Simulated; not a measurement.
# Optical spectrum of MgH2S2 (model structure), level by level

Aim: to see which settings the spectrum of MgH2S2 (model structure) depends on, and what each costs. The structure is a model built here, which may or may not match a known phase. It was built so: All Mn replaced by Mg and O replaced by S in the P-3m1 structure of MnH2O2. The cell given below was relaxed beforehand with the program.

Program: an electronic-structure code. Level of theory: DFT, PBE, plane-wave PAW, default files, scalar-relativistic, independent-particle optical response without local fields. Results are calculated unless marked as measured.

### Step 1. Set-up

It takes space group P-3m1 (No. 164, trigonal). The conventional cell has a = 4.003 Å, b = 4.003 Å, c = 6.238 Å, α = 90.00°, β = 90.00°, γ = 120.00°. Nearest to S lie 1 H at 1.35 Å and 3 Mg at 2.62 Å. Nearest to Mg lie 6 S at 2.62 Å. H has 1 S at 1.35 Å nearest. All Mn replaced by Mg and O replaced by S in the P-3m1 structure of MnH2O2. Farther neighbours and most contacts between anions are not listed.

### Step 2. Spectrum

With the density converged, the vertical transitions are summed over the zone.

input.yaml

```yaml
crystal:
  lattice:
    - [4.0031735463, 0.0, 0.0]
    - [-2.0015867732, 3.4668499869, 0.0]
    - [0.0, 0.0, 6.2381635894]
  atoms:
    - { symbol: S, position: [0.6666666667, 0.3333333333, 0.8018513762] }
    - { symbol: S, position: [0.3333333333, 0.6666666667, 0.1981486238] }
    - { symbol: Mg, position: [0.0, 0.0, 0.0] }
    - { symbol: H, position: [0.6666666667, 0.3333333333, 0.5850253777] }
    - { symbol: H, position: [0.3333333333, 0.6666666667, 0.4149746223] }
kpoints:
  mp_grid: { grid: [7, 7, 4] }
scf:
  occupations: { method: fixed }
hamiltonian:
  xc: pbe
  pseudopotentials: { kind: paw }
output:
  optics:
    e_range: [0, 20]
    de: 0.05
    sigma: 0.15
    nscf_kmesh: { grid: [7, 7, 4] }
    bands: auto
```

Run with:

```
$ dft run input.yaml --threads 2 --pin off --max-ram 5120MiB --backend cpu --events-out ev --progress --plain --runs-dir out
```

Numbers of over 12 decimals in the logs are rounded to 6 here.

Output:

```text
[...]
Crystal: 5 atoms, lattice volume = 86.576 Å³
Basis set: ecut = 420 eV, 1701 PW (Γ)
Bands: 17, of which v1, the nominal top of the filled ones, is band 12 counted from 1 (11 counted from 0)
[...]
Space group: P-3m1 (ITA 164), of the structure as read, at distance tolerance 4.4e-5 Å
k-points: 28 of 196
[...]
preconditioner: auto → Resta (q_TF=auto, 2.203 Å⁻¹)  ε∞=3.1  [insulator: Δε(μ)=3.485 eV  Ē_g=10.955 eV  n_scr=22 (ndim 8)  ℏωp=16.0 eV  f_vac=0.060  ε∞_Penn≈3.1]
[...]
SCF 1 converged in 9 iterations: F = -3762.823007 eV  dr2 = 5.15e-12
[...]
SCF converged after 9 iterations
Free energy (F): -3762.823007 eV
[...]
Fermi energy:    2.060231 eV
[...]
(head of the table of spectra)
# eps_inf(xx yy zz) = 3.974449 3.974449 4.059023
# eps_inf_bands = all
# eps_inf_summed_bands(xx yy zz) = 3.962927 3.962927 4.048892
# eps_inf_completed(xx yy zz) = 3.974449 3.974449 4.059023
# k_sum = mesh_cells
# eps2_relative_error = 0.0004
# eps_inf_relative_error = 0.0037
# f_sum_n_eff(xx yy zz) = 15.498923 15.498923 15.829751 of n_electrons = 24.000000
# f_sum_n_eff_momentum_only(xx yy zz) = 18.126905 18.126905 18.484389
# n_bands = 62
# n_bands_set_by = photon_energy
# valid_up_to_ev = 34.275043
# evaluated_top_ev = 112.750000
# all_electron_strengths = true
# band_completion = completed
# lanczos_steps = 6
# wanted_up_to_ev = 26.429806
# change_inside_cells = 0.0003 (estimated)
```

Run time: 80 s. Hardware: 2 threads of Arm Neoverse V1, shared host; peak memory 0.73 GiB; 2.7 min of CPU time.

This step gave:

* electronic dielectric constant ε∞, mean over x, y and z (by symmetry where fewer were run): 4.003
* absorption onset, first axis (α over 10⁴ cm⁻¹, or the direct gap if that lies higher): 3.527 eV
* main peak of Im epsilon, first axis: 5.889 eV
* photocurrent from vertical transitions in a film 500 nm thick on a perfect mirror (two passes), AM1.5G, no front reflection, all carriers collected: 0.3749 mA/cm²
* least direct gap on the mesh: 3.527 eV
* bands summed: 62
* spectra valid up to: 34.28 eV
* program's estimate of the k-sum error in Im epsilon: 0.04 %
* electrons in the f-sum: 15.50

Im ε against photon energy; read off at these points:

| photon energy (eV) | E ∥ x or y | E ∥ z |
| --- | --- | --- |
| 3.00 | 0 | 0 |
| 3.50 | 0.144 | 9.9e-5 |
| 4.00 | 0.783 | 0.0104 |
| 4.50 | 1.46 | 0.0667 |
| 5.00 | 3.24 | 0.304 |
| 5.20 | 4.10 | 0.589 |
| 5.50 | 3.23 | 1.59 |
| 5.90 | 8.90 | 5.52 |
| 6.00 | 8.06 | 6.56 |
| 6.50 | 5.73 | 9.17 |
| 6.65 | 5.16 | 10.5 |
| 7.00 | 5.34 | 7.80 |
| 7.50 | 4.23 | 4.77 |
| 7.80 | 5.03 | 4.65 |
| 8.00 | 4.57 | 5.38 |
| 8.50 | 4.13 | 7.38 |
| 9.00 | 4.23 | 7.92 |
| 9.15 | 3.64 | 8.05 |
| 9.50 | 3.36 | 7.51 |
| 10.00 | 2.82 | 5.56 |
| 10.50 | 2.45 | 4.87 |
| 11.00 | 1.94 | 1.52 |
| 11.50 | 1.96 | 1.34 |
| 12.00 | 1.96 | 1.38 |
| 12.50 | 1.95 | 0.681 |
| 13.00 | 1.61 | 0.651 |
| 13.50 | 1.36 | 0.671 |
| 14.00 | 0.960 | 0.541 |
| 14.50 | 0.724 | 0.383 |
| 15.00 | 0.803 | 0.377 |
| 15.50 | 0.672 | 0.329 |
| 16.00 | 0.573 | 0.335 |
| 16.50 | 0.498 | 0.223 |
| 17.00 | 0.404 | 0.233 |
| 17.50 | 0.378 | 0.228 |
| 18.00 | 0.254 | 0.111 |
| 18.50 | 0.274 | 0.0952 |
| 19.00 | 0.279 | 0.0969 |
| 19.50 | 0.248 | 0.0814 |
| 20.00 | 0.227 | 0.0892 |

The Im ε (E ∥ x or y) has its highest peak at 5.9 eV. 

### Step 3. Norm-conserving files

The geometry of step 2 again, with the potentials and the cutoff changed.

Another family of potentials for the same physics.

This step: DFT, PBE, plane waves, norm-conserving files, scalar-relativistic, independent-particle optical response without local fields.

Edit input.yaml of step 2 so:

```diff
@@ -17,3 +17,3 @@
   xc: pbe
-  pseudopotentials: { kind: paw }
+  pseudopotentials: { kind: nc }
 output:
```

The cutoff isn't typed and follows the default for these files.

Output:

```text
[...]
Crystal: 5 atoms, lattice volume = 86.576 Å³
Basis set: ecut = 1142.878222 eV, 7571 PW (Γ)
Bands: 17, of which v1, the nominal top of the filled ones, is band 12 counted from 1 (11 counted from 0)
[...]
k-points: 28 of 196
[...]
SCF 1 converged in 8 iterations: F = -2249.985371 eV  dr2 = 3.71e-8
[...]
SCF converged after 8 iterations
Free energy (F): -2249.985371 eV
[...]
Fermi energy:    2.057119 eV
[...]
(head of the table of spectra)
# eps_inf(xx yy zz) = 3.982689 3.982689 4.065254
# eps_inf_bands = all
# eps_inf_summed_bands(xx yy zz) = 3.971672 3.971672 4.055480
# eps_inf_completed(xx yy zz) = 3.982689 3.982689 4.065254
# k_sum = mesh_cells
# eps2_relative_error = 0.0004
# eps_inf_relative_error = 0.0037
# f_sum_n_eff(xx yy zz) = 15.586518 15.586518 15.873954 of n_electrons = 24.000000
# f_sum_n_eff_momentum_only(xx yy zz) = 19.186397 19.186397 19.409337
# n_bands = 62
# n_bands_set_by = photon_energy
# valid_up_to_ev = 34.293229
# evaluated_top_ev = 112.850000
# band_completion = completed
# lanczos_steps = 9
# wanted_up_to_ev = 26.429806
# change_inside_cells = 0.0002 (estimated)
```

The job ended after 95 s (2 threads; peak memory 1.1 GiB).

Numbers from this step:

| Item | Value |
| --- | --- |
| electronic dielectric constant ε∞, mean over x, y and z (by symmetry where fewer were run) | 4.010 |
| absorption onset, first axis (α over 10⁴ cm⁻¹, or the direct gap if that lies higher) | 3.521 eV |
| main peak of Im epsilon, first axis | 5.888 eV |
| photocurrent from vertical transitions in a film 500 nm thick on a perfect mirror (two passes), AM1.5G, no front reflection, all carriers collected | 0.3838 mA/cm² |
| least direct gap on the mesh | 3.521 eV |
| spectra valid up to | 34.29 eV |
| electrons in the f-sum | 15.59 |

The runs together, line E ∥ x or y. The Im ε, E ∥ x or y by photon energy; read off at these points:

| photon energy (eV) | base run | norm-conserving files |
| --- | --- | --- |
| 3.00 | 0 | 0 |
| 3.50 | 0.144 | 0.153 |
| 4.00 | 0.783 | 0.785 |
| 4.50 | 1.46 | 1.47 |
| 5.00 | 3.24 | 3.24 |
| 5.20 | 4.10 | 4.09 |
| 5.50 | 3.23 | 3.22 |
| 5.90 | 8.90 | 8.92 |
| 6.00 | 8.06 | 8.06 |
| 6.50 | 5.73 | 5.74 |
| 7.00 | 5.34 | 5.36 |
| 7.50 | 4.23 | 4.23 |
| 7.80 | 5.03 | 5.03 |
| 8.00 | 4.57 | 4.56 |
| 8.50 | 4.13 | 4.14 |
| 9.00 | 4.23 | 4.24 |
| 9.50 | 3.36 | 3.38 |
| 10.00 | 2.82 | 2.83 |
| 10.50 | 2.45 | 2.47 |
| 11.00 | 1.94 | 1.95 |
| 11.50 | 1.96 | 1.98 |
| 12.00 | 1.96 | 1.97 |
| 12.50 | 1.95 | 1.97 |
| 13.00 | 1.61 | 1.62 |
| 13.50 | 1.36 | 1.37 |
| 14.00 | 0.960 | 0.974 |
| 14.50 | 0.724 | 0.735 |
| 15.00 | 0.803 | 0.813 |
| 15.50 | 0.672 | 0.683 |
| 16.00 | 0.573 | 0.585 |
| 16.50 | 0.498 | 0.507 |
| 17.00 | 0.404 | 0.412 |
| 17.50 | 0.378 | 0.387 |
| 18.00 | 0.254 | 0.261 |
| 18.50 | 0.274 | 0.277 |
| 19.00 | 0.279 | 0.287 |
| 19.50 | 0.248 | 0.256 |
| 20.00 | 0.227 | 0.234 |

ε∞ hardly moves (4.003 to 4.010), the least direct gap hardly moves (3.527 to 3.521 eV), the onset hardly moves (3.527 to 3.521 eV) and the main peak stays at 5.89 eV, at about the same cost.

### Step 4. Line shape, Fermi-Dirac derivative

The broadening is typed; it stands in for lifetimes and for the finite mesh, and it sets peak heights.

This step: DFT, PBE, plane-wave PAW, default files, scalar-relativistic, independent-particle optical response without local fields.

Edit input.yaml of step 3 so:

```diff
@@ -17,3 +17,3 @@
   xc: pbe
-  pseudopotentials: { kind: nc }
+  pseudopotentials: { kind: paw }
 output:
@@ -22,3 +22,4 @@
     de: 0.05
-    sigma: 0.15
+    sigma: 0.05
+    scheme: fermi_dirac
     nscf_kmesh: { grid: [7, 7, 4] }
```

Output:

```text
[...]
Crystal: 5 atoms, lattice volume = 86.576 Å³
Basis set: ecut = 420 eV, 1701 PW (Γ)
Bands: 17, of which v1, the nominal top of the filled ones, is band 12 counted from 1 (11 counted from 0)
[...]
k-points: 28 of 196
[...]
SCF 1 converged in 9 iterations: F = -3762.823007 eV  dr2 = 5.15e-12
[...]
SCF converged after 9 iterations
Free energy (F): -3762.823007 eV
[...]
Fermi energy:    2.060231 eV
[...]
(head of the table of spectra)
# eps_inf(xx yy zz) = 3.974251 3.974251 4.058862
# eps_inf_bands = all
# eps_inf_summed_bands(xx yy zz) = 3.962730 3.962730 4.048731
# eps_inf_completed(xx yy zz) = 3.974251 3.974251 4.058862
# k_sum = mesh_cells
# eps2_relative_error = 0.0007
# eps_inf_relative_error = 0.0037
# f_sum_n_eff(xx yy zz) = 15.498923 15.498923 15.829751 of n_electrons = 24.000000
# f_sum_n_eff_momentum_only(xx yy zz) = 18.126905 18.126905 18.484389
# n_bands = 62
# n_bands_set_by = photon_energy
# valid_up_to_ev = 34.225043
# evaluated_top_ev = 113.050000
# all_electron_strengths = true
# band_completion = completed
# lanczos_steps = 6
# wanted_up_to_ev = 26.429806
# change_inside_cells = 0.0003 (estimated)
```

Elapsed: 91 s, on 2 threads; peak memory 0.7 GiB; 3 min of CPU time.

Read-outs, printed or worked out from the files:

| Property | Result |
| --- | --- |
| electronic dielectric constant ε∞, mean over x, y and z (by symmetry where fewer were run) | 4.002 |
| absorption onset, first axis (α over 10⁴ cm⁻¹, or the direct gap if that lies higher) | 3.527 eV |
| main peak of Im epsilon, first axis | 5.867 eV |
| photocurrent from vertical transitions in a film 500 nm thick on a perfect mirror (two passes), AM1.5G, no front reflection, all carriers collected | 0.3737 mA/cm² |
| least direct gap on the mesh | 3.527 eV |
| spectra valid up to | 34.23 eV |
| program's estimate of the k-sum error in Im epsilon | 0.07 % |
| electrons in the f-sum | 15.50 |

The runs together, line E ∥ x or y. Im ε, E ∥ x or y against photon energy; read off at these points:

| photon energy (eV) | base run | line shape, Fermi-Dirac derivative |
| --- | --- | --- |
| 3.00 | 0 | 0 |
| 3.50 | 0.144 | 0.120 |
| 4.00 | 0.783 | 0.782 |
| 4.50 | 1.46 | 1.43 |
| 5.00 | 3.24 | 3.17 |
| 5.20 | 4.10 | 4.20 |
| 5.50 | 3.23 | 3.15 |
| 5.85 | 8.78 | 9.35 |
| 5.90 | 8.90 | 9.22 |
| 6.00 | 8.06 | 7.99 |
| 6.50 | 5.73 | 5.66 |
| 7.00 | 5.34 | 5.43 |
| 7.50 | 4.23 | 4.17 |
| 7.80 | 5.03 | 5.10 |
| 8.00 | 4.57 | 4.53 |
| 8.50 | 4.13 | 4.1 |
| 9.00 | 4.23 | 4.29 |
| 9.50 | 3.36 | 3.35 |
| 10.00 | 2.82 | 2.80 |
| 10.50 | 2.45 | 2.45 |
| 11.00 | 1.94 | 1.93 |
| 11.50 | 1.96 | 1.97 |
| 12.00 | 1.96 | 1.96 |
| 12.50 | 1.95 | 1.95 |
| 13.00 | 1.61 | 1.61 |
| 13.50 | 1.36 | 1.36 |
| 14.00 | 0.960 | 0.958 |
| 14.50 | 0.724 | 0.720 |
| 15.00 | 0.803 | 0.819 |
| 15.50 | 0.672 | 0.674 |
| 16.00 | 0.573 | 0.570 |
| 16.50 | 0.498 | 0.498 |
| 17.00 | 0.404 | 0.401 |
| 17.50 | 0.378 | 0.379 |
| 18.00 | 0.254 | 0.253 |
| 18.50 | 0.274 | 0.273 |
| 19.00 | 0.279 | 0.275 |
| 19.50 | 0.248 | 0.248 |
| 20.00 | 0.227 | 0.227 |

ε∞ stays at 4.00, the least direct gap stays at 3.53 eV, the onset stays at 3.53 eV and the main peak goes from 5.89 to 5.87 eV, at about the same cost.

### Step 5. Functional revpbe

The geometry of step 2 again, with the functional changed.

This step: DFT, revPBE, plane-wave PAW, default files, scalar-relativistic, independent-particle optical response without local fields.

Edit input.yaml of step 4 so:

```diff
@@ -16,3 +16,3 @@
 hamiltonian:
-  xc: pbe
+  xc: revpbe
   pseudopotentials: { kind: paw }
@@ -22,4 +22,3 @@
     de: 0.05
-    sigma: 0.05
-    scheme: fermi_dirac
+    sigma: 0.15
     nscf_kmesh: { grid: [7, 7, 4] }
```

Total energies of two functionals don't compare.

Output:

```text
[...]
Crystal: 5 atoms, lattice volume = 86.576 Å³
Basis set: ecut = 420 eV, 1701 PW (Γ)
Bands: 17, of which v1, the nominal top of the filled ones, is band 12 counted from 1 (11 counted from 0)
[...]
k-points: 28 of 196
[...]
SCF 1 converged in 10 iterations: F = -3770.014333 eV  dr2 = 6.58e-13
[...]
SCF converged after 10 iterations
Free energy (F): -3770.014333 eV
[...]
Fermi energy:    2.135710 eV
[...]
(head of the table of spectra)
# eps_inf(xx yy zz) = 3.856391 3.856391 3.964240
# eps_inf_bands = all
# eps_inf_summed_bands(xx yy zz) = 3.844837 3.844837 3.954063
# eps_inf_completed(xx yy zz) = 3.856391 3.856391 3.964240
# k_sum = mesh_cells
# eps2_relative_error = 0.0004
# eps_inf_relative_error = 0.0037
# f_sum_n_eff(xx yy zz) = 15.478656 15.478656 15.806687 of n_electrons = 24.000000
# f_sum_n_eff_momentum_only(xx yy zz) = 18.092470 18.092470 18.447776
# n_bands = 62
# n_bands_set_by = photon_energy
# valid_up_to_ev = 34.454640
# evaluated_top_ev = 113.050000
# all_electron_strengths = true
# band_completion = completed
# lanczos_steps = 6
# wanted_up_to_ev = 26.429806
# change_inside_cells = 0.0003 (estimated)
```

Run time: 81 s. Hardware: 2 threads; peak memory 0.73 GiB; 2.7 min of CPU time.

This step gave:

```
electronic dielectric constant ε∞, mean over x, y and z (by symmetry where fewer were run)                                                          : 3.892
absorption onset, first axis (α over 10⁴ cm⁻¹, or the direct gap if that lies higher)                                                               : 3.729 eV
main peak of Im epsilon, first axis                                                                                                                 : 5.991 eV
photocurrent from vertical transitions in a film 500 nm thick on a perfect mirror (two passes), AM1.5G, no front reflection, all carriers collected : 0.1375 mA/cm²
least direct gap on the mesh                                                                                                                        : 3.729 eV
spectra valid up to                                                                                                                                 : 34.45 eV
program's estimate of the k-sum error in Im epsilon                                                                                                 : 0.04 %
electrons in the f-sum                                                                                                                              : 15.48
```

The runs together, line E ∥ x or y. The Im ε, E ∥ x or y by photon energy; read off at these points:

| photon energy (eV) | base run | functional revpbe |
| --- | --- | --- |
| 3.00 | 0 | 0 |
| 3.50 | 0.144 | 0.00369 |
| 4.00 | 0.783 | 0.601 |
| 4.50 | 1.46 | 1.03 |
| 5.00 | 3.24 | 2.58 |
| 5.20 | 4.10 | 3.54 |
| 5.50 | 3.23 | 3.40 |
| 5.90 | 8.90 | 7.99 |
| 6.00 | 8.06 | 8.90 |
| 6.50 | 5.73 | 6.10 |
| 7.00 | 5.34 | 4.90 |
| 7.50 | 4.23 | 4.33 |
| 7.80 | 5.03 | 4.85 |
| 8.00 | 4.57 | 4.80 |
| 8.50 | 4.13 | 4.24 |
| 9.00 | 4.23 | 4.55 |
| 9.50 | 3.36 | 3.27 |
| 10.00 | 2.82 | 2.87 |
| 10.50 | 2.45 | 2.62 |
| 11.00 | 1.94 | 2.01 |
| 11.50 | 1.96 | 2.01 |
| 12.00 | 1.96 | 1.87 |
| 12.50 | 1.95 | 2.12 |
| 13.00 | 1.61 | 1.63 |
| 13.50 | 1.36 | 1.43 |
| 14.00 | 0.960 | 1.03 |
| 14.50 | 0.724 | 0.766 |
| 15.00 | 0.803 | 0.803 |
| 15.50 | 0.672 | 0.678 |
| 16.00 | 0.573 | 0.617 |
| 16.50 | 0.498 | 0.504 |
| 17.00 | 0.404 | 0.406 |
| 17.50 | 0.378 | 0.397 |
| 18.00 | 0.254 | 0.267 |
| 18.50 | 0.274 | 0.263 |
| 19.00 | 0.279 | 0.299 |
| 19.50 | 0.248 | 0.253 |
| 20.00 | 0.227 | 0.229 |

ε∞ goes from 4.00 to 3.89, the least direct gap goes from 3.53 to 3.73 eV, the onset goes from 3.53 to 3.73 eV and the main peak goes from 5.89 to 5.99 eV, at about the same cost.

### Step 6. Static response on the run's mesh, 4×4×3

Perturbation theory gives the static response with local fields and the functional's kernel, and it needs no empty bands.

This step: DFT, PBE, plane-wave PAW, default files, scalar-relativistic, static field response by perturbation theory with local fields.

input.yaml, the sections that differ from step 5:

```yaml
kpoints:
  mp_grid: { grid: [4, 4, 3] }
hamiltonian:
  xc: pbe
  pseudopotentials: { kind: paw }
dielectric:
  field_mesh: kpoints
# crystal, scf: as in step 5
# output: removed
```

Output:

```text
[...]
Crystal: 5 atoms, lattice volume = 86.576 Å³
Basis set: ecut = 420 eV, 1701 PW (Γ), exchange–correlation on 54×54×90 points (8 copies of the dense FFT grid, shifted against one another)
Bands: 17, of which v1, the nominal top of the filled ones, is band 12 counted from 1 (11 counted from 0)
[...]
k-points: 17 of 48 (irreducible under 2 space group operations, time reversal used)
[...]
SCF 1 converged in 8 iterations: F = -3762.812494 eV  dr2 = 4.06e-11
[...]
DFPT response loops at Γ: preconditioner auto → Resta (q_TF=auto, 2.203 Å⁻¹)  ε∞=4.1 (no band partly filled); β = 1.00, the filter's whole step (`scf.mixing.beta` (0.50) is not read by the response loops at its default; to damp them type it under 1.00, their step now; it binds the ground state too); Broyden in place of MSR1
[...]
SCF converged after 8 iterations
Free energy (F): -3762.812494 eV
[...]
Fermi energy:    2.043327 eV
[...]
ε∞ (high-frequency dielectric tensor):
[...]
```

Run time: 6.8 s. Hardware: 2 threads; peak memory 0.37 GiB; 13 s of CPU time.

Read-outs, printed or worked out from the files:

* electronic dielectric constant ε∞, mean over x, y and z (by symmetry where fewer were run): 3.500

ε∞ with local fields:

```
3.59 0.00 0.00
0.00 3.59 0.00
0.00 0.00 3.31
```

Diagonal elements. Born, by row:

| atom | Z*xx (e) | Z*yy (e) | Z*zz (e) |
| --- | --- | --- | --- |
| S1 | -1.213 | -1.213 | -0.828 |
| S2 | -1.213 | -1.213 | -0.828 |
| Mg3 | 2.362 | 2.362 | 1.47 |
| H4 | 0.032 | 0.032 | 0.093 |
| H5 | 0.032 | 0.032 | 0.093 |

The principal values of the ε∞ with local fields are 3.31, 3.59 and 3.59.

(Continued in part 2 of 2.)

[Logs are printed without paths, hosts, clocks, repeated set-up lines and the standing remarks that a program may print on its own settings, such as how far it seeks lower states.]

[Hosts, paths, dates, database ids (printed as entryN), source tags and the programs' standing remarks are cut or masked in the printed files.]
